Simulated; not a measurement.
# CaO (Lime, Fm-3m) under uniaxial strain along [001], part 3 of 3

Aim: how do the optical modes of CaO (Lime, Fm-3m) shift and split under this strain?

DFT LDA, scalar-relativistic, plane waves, PAW; PAW set soft_1.

So far, mean high-frequency dielectric constant: step 4 (modes at rest) 3.88; step 6 (strain 4 %) 3.86.

**7. A member of the series: uniaxial strain of -4 % along [001]**

The cell takes a uniaxial strain of -4 % along [001]. The strained length and the angles are held, while the rest of the cell and the atoms relax.

input.yaml

```yaml
crystal:
  lattice:
    - [0.0, 2.368345825, 2.2595333301]
    - [2.368345825, 0.0, 2.2595333301]
    - [2.368345825, 2.368345825, 0.0]
  atoms:
    - { symbol: O, position: [0.5, 0.5, 0.5] }
    - { symbol: Ca, position: [0.0, 0.0, 0.0] }
  conventional_axes: [[-1, 1, 1], [1, -1, 1], [1, 1, -1]]
kpoints:
  mp_grid: { grid: [8, 8, 8] }
hamiltonian:
  xc: lda
  pseudopotentials: { kind: paw, paw: { folder: soft_1 }, xc_functional: pbe }
scf:
  occupations: { method: fixed }
output:
  forces: true
  stress: true
  eigenvalues: true
relax:
  adjacent_minimum: "off"
  f_tol: 0.001
  max_steps: 60
  cell: { stress_tol: 0.01, fix: [c, angles] }
```

Launch:

```console
> dft run input.yaml --threads 4 --pin off --max-ram 10240MiB --backend cpu --events-out ev --progress --plain --runs-dir out
```

Numbers of over 12 decimals in the logs are rounded to 6 here.

What it wrote:

```text
[...]
Crystal: 2 atoms, lattice volume = 25.348 Å³
Basis set: ecut = 420 eV, 515 PW (Γ)
Bands: 12, of which v1, the nominal top of the filled ones, is band 8 counted from 1 (7 counted from 0)
Symmetry: 16 space group operations
[...]
k-points: 59 of 512
[...]
k-point 58: bands = [... 4 lower, -6.8598, 7.2946, 7.8468, 7.8468, 11.6127, 17.0609, 17.6894, 18.4356]
--- Relaxed structure (4 steps of the walk, 4 accepted, 2 SCFs on fresh bases) ---
[...]
cell:  # Å, volume = 25.4621 Å³
    - [0, 2.373683, 2.2595333301]
    - [2.373683, 0, 2.2595333301]
    - [2.373683, 2.373683, 0]
  atoms:
    - { symbol: O, position: [0.5, 0.5, 0.5] }
    - { symbol: Ca, position: [0, 0, 0] }
[key lines of the parts left out:]
SCF converged after 5 iterations
Free energy (F): -2331.611172 eV
Fermi energy:    8.423322 eV
P = ⅓ Tr σ = 4.0429 GPa (40.429 kbar)
```

Elapsed: 9.6 s, on 4 threads of Intel Xeon at 2.50GHz (Skylake/Cascade Lake), shared host; peak memory 0.31 GiB; 17 s of CPU time.

Relaxation path:

```
step  energy less that of the first step (eV)  largest force component (eV/Å)  pressure (GPa)  volume (Å³)
   1                                   0.0000                          0.0000            4.63        25.35
   2                                   0.0000                          0.0000            4.08        25.45
   3                                   0.0000                          0.0000            4.04        25.46
  4*                                  -0.0003                          0.0000            4.06        25.46
   5                                  -0.0003                          0.0000            4.04        25.46
  6*                                  -0.0003                          0.0000            4.04        25.46
```

Relaxation steps marked * repeat the geometry before them on a plane-wave basis chosen anew for their cell, so energy and pressure can jump there.

The run keeps the 16 symmetry operations that it works with, so distortions that break them were not tested.

```
conventional cell, symmetrised  before  after  change
                         a (Å)   3.349  3.357  +0.2 %
                         b (Å)   3.349  3.357  +0.2 %
                         c (Å)   4.519  4.519  +0.0 %
              volume (Å³/atom)   12.67  12.73  +0.5 %
```

Final coordinates:

```xyz
2
Lattice="0.0000 2.3737 2.2595 2.3737 0.0000 2.2595 2.3737 2.3737 0.0000" Properties=species:S:1:pos:R:3 pbc="T T T"
O     2.3737    2.3737    2.2595
Ca    0.0000    0.0000    0.0000
```

This step gave:

| Item | Value |
| --- | --- |
| pressure | 4.043 GPa |
| gap on the k-mesh | 3.189 eV |
| volume per atom | 12.73 Å³ |

The forces vanish by symmetry.

The cell grew by 0.5 % in volume.

**8. Modes of this member: uniaxial strain of -4 % along [001]**

The zone-centre modes follow for uniaxial strain of -4 % along [001], with the response to a field.

input.yaml, the sections that differ from step 7:

```yaml
crystal:
  lattice:
    - [0.0, 2.3736832859, 2.2595333301]
    - [2.3736832859, 0.0, 2.2595333301]
    - [2.3736832859, 2.3736832859, 0.0]
  atoms:
    - { symbol: O, position: [0.5, 0.5, 0.5] }
    - { symbol: Ca, position: [0.0, 0.0, 0.0] }
output:
  eigenvalues: true
phonons:
  method: dfpt
  dielectric: true
  rigid_motions: translations
# kpoints, hamiltonian, scf: as in step 7
# relax: removed
```

What it wrote:

```text
[...]
Crystal: 2 atoms, lattice volume = 25.462 Å³
Basis set: ecut = 420 eV, 515 PW (Γ), exchange–correlation on 48×48×48 points (8 copies of the dense FFT grid, shifted against one another)
Bands: 12, of which v1, the nominal top of the filled ones, is band 8 counted from 1 (7 counted from 0)
Symmetry: 16 space group operations
k-points: 150 of 512 (irreducible under 2 space group operations, time reversal used)
[...]
optical modes at Γ + LO–TO along q̂ = [1.0000, 0.0000, 0.0000]:
      ω (cm⁻¹)  modes    IR ((D/Å)²/amu)
[...]
optical modes at Γ + LO–TO along q̂ = [0.0000, 1.0000, 0.0000]:
      ω (cm⁻¹)  modes    IR ((D/Å)²/amu)
[...]
404.79      1            12.5569
        550.00      1            10.9913
  optical modes at Γ + LO–TO along q̂ = [0.0000, 0.0000, 1.0000]:
      ω (cm⁻¹)  modes    IR ((D/Å)²/amu)
        254.40      2            21.9827
        655.94      1            12.5569
[key lines of the parts left out:]
SCF converged after 8 iterations
Free energy (F): -2331.611173 eV
Fermi energy:    8.423325 eV
```

Wall time 50 s (4 threads); peak memory 0.51 GiB; 1.8 min of CPU time.

Numbers from this step:

- sum-rule residual before enforcement: 1.98e-4 eV/Å²
- miss of the charge sum rule: 3.06e-4 e
- estimated error of the dielectric tensor: 0.008995
- estimated error of the Born charges: 0.01089 e
- highest optical mode at the zone centre (no LO-TO term): 404.8 cm⁻¹
- lowest optical zone-centre mode: 254.4 cm⁻¹
- mean high-frequency dielectric constant: 3.898
- largest Born charge (third of the trace): -2.388 e
- mean static dielectric constant: 15.52
- top of the zone-centre spectrum with the field: 655.9 cm⁻¹

Without the LO-TO term. Patterns of degenerate modes are one choice out of their space. Modes at Γ, with each element's share of the kinetic energy:

```
mode  frequency (cm⁻¹)  symmetry  O %  Ca %
   1               0.0  acoustic   29    71
   2               0.0  acoustic   29    71
   3               0.0  acoustic   29    71
   4             254.4        Eu   71    29
   5             254.4        Eu   71    29
   6             404.8       A2u   71    29
```

Transverse modes. Infrared lines, with heights relative to the strongest:

```
position (cm⁻¹)  label  relative intensity
            254     Eu                 100
            405    A2u                  57
```

Without the LO-TO term the lowest optical mode is real, 254 cm⁻¹, and the highest lies at 404.8 cm⁻¹.

**9. All members side by side**

The members are set side by side, also those not shown above.

Stress is positive in compression; energies are extrapolated to zero smearing, and E0 is that at rest; the axis is the direction of the strain; the edges not held and the atoms are relaxed in each cell. State of the crystal along the series:

```
strain (%)  stress along the axis (GPa)  free strain along [100] (%)  free strain along [010] (%)  E - E0 (meV/atom)  gap on mesh (eV)  ε∞ along the axis  ε∞ across the axis, mean  ε0 along the axis  ε0 across the axis, mean  largest Born charge in size, a third of the trace (e)  top mode with the field, highest of q along x, y and z (cm⁻¹)
        -4                        12.13                       0.8498                       0.8498              18.45             3.189              3.948                     3.872              10.37                      18.1                                                  2.388                                                          655.9
        -3                        8.541                       0.6231                       0.6231              9.948             3.261              3.931                     3.875              11.16                     16.99                                                  2.384                                                          632.4
        -2                        5.347                       0.4059                       0.4059              4.253             3.328              3.913                     3.878              12.14                     16.13                                                  2.381                                                          610.2
        -1                        2.511                       0.1978                       0.1978              1.056              3.39              3.897                      3.88              13.35                     15.45                                                  2.377                                                          589.2
         0                    -0.002753                            0                            0                  0             3.449              3.881                     3.881               14.9                      14.9                                                  2.375                                                          569.4
         1                       -2.222                      -0.1913                      -0.1913             0.9645             3.429              3.867                     3.882              16.91                     14.43                                                  2.372                                                          573.1
         2                       -4.178                      -0.3735                      -0.3735              3.596             3.412              3.853                     3.883              19.64                     14.05                                                  2.371                                                          576.5
         3                       -5.894                      -0.5475                      -0.5475              7.666             3.398              3.841                     3.883              23.48                     13.71                                                  2.369                                                          579.5
         4                       -7.394                       -0.714                       -0.714                 13             3.387              3.829                     3.882              29.28                     13.42                                                  2.367                                                          582.3
```

Without the LO-TO term; optical modes are counted from below at rest and tracked from member to member by their patterns, and modes that stay within 0.3 cm⁻¹ of each other stand once; labels, where given, are those at rest; the edges not held and the atoms are relaxed in each cell. Optical modes along the series:

```
strain (%)  optical mode 1 T1u, singlet (cm⁻¹)  optical mode 2 T1u, doublet (cm⁻¹)
        -4                               404.8                               254.4
        -3                               375.2                               265.4
        -2                               346.5                               274.9
        -1                               318.3                               283.3
         0                               290.7                               290.7
         1                               263.4                               297.2
         2                               236.3                               303.1
         3                                 209                               308.4
         4                               181.3                               313.1
```

Value and slope at zero strain of a cubic (a lower polynomial where under five rows exist) through the rows within 2 % of rest. Slopes at rest:

```
                       mode  frequency (cm⁻¹)  shift per percent of strain (cm⁻¹)  shift per GPa of compressive stress (cm⁻¹)
optical mode 1 T1u, singlet             290.7                              -27.44                                       11.62
optical mode 2 T1u, doublet             290.7                                6.95                                       -2.94
```

**10. What came out**

```json
{
  "members": "9",
  "highest optical mode at the zone centre (no LO-TO term), at rest": "290.7 cm⁻¹",
  "Young’s modulus along [001]": "236 GPa",
  "optical mode 1 T1u, singlet, shift per percent": "-27.44 cm⁻¹",
  "optical mode 2 T1u, doublet, shift per percent": "6.95 cm⁻¹"
}
```

**Reading.** The stress changes by 2.36 GPa for each percent, a Young’s modulus of 236 GPa along [001]. For each percent the free edge responds with -0.19 %. The strain lowers the symmetry: the level at 290.7 cm⁻¹ splits, into 404.8 and 254.4 cm⁻¹ at -4 %. The fastest shift in the table of slopes is -27.4 cm⁻¹ for each percent (optical mode 1 T1u, singlet), or 11.6 cm⁻¹ for each GPa of compressive stress. For small strain, the measured shift of a line that Raman or infrared light can see, divided by its slope, estimates the stress, if the state of stress is of this kind. For infrared-active modes these slopes hold for the transverse lines; longitudinal ones carry the field and shift otherwise. These are harmonic frequencies at zero temperature: anharmonic shifts, linewidths and thermal expansion are left out. The PAW files were made for PBE; the program adapts parts of them to the functional of the run, but their partial waves stay those of PBE, an approximation that was not tested in this session. Only the zone centre was solved, so an instability at another wavevector cannot show here.

[Logs are printed without paths, hosts, clocks, repeated set-up lines and the standing remarks that a program may print on its own settings, such as how far it seeks lower states.]

[Hosts, paths, dates, database ids (printed as entryN), source tags and the programs' standing remarks are cut or masked in the printed files.]
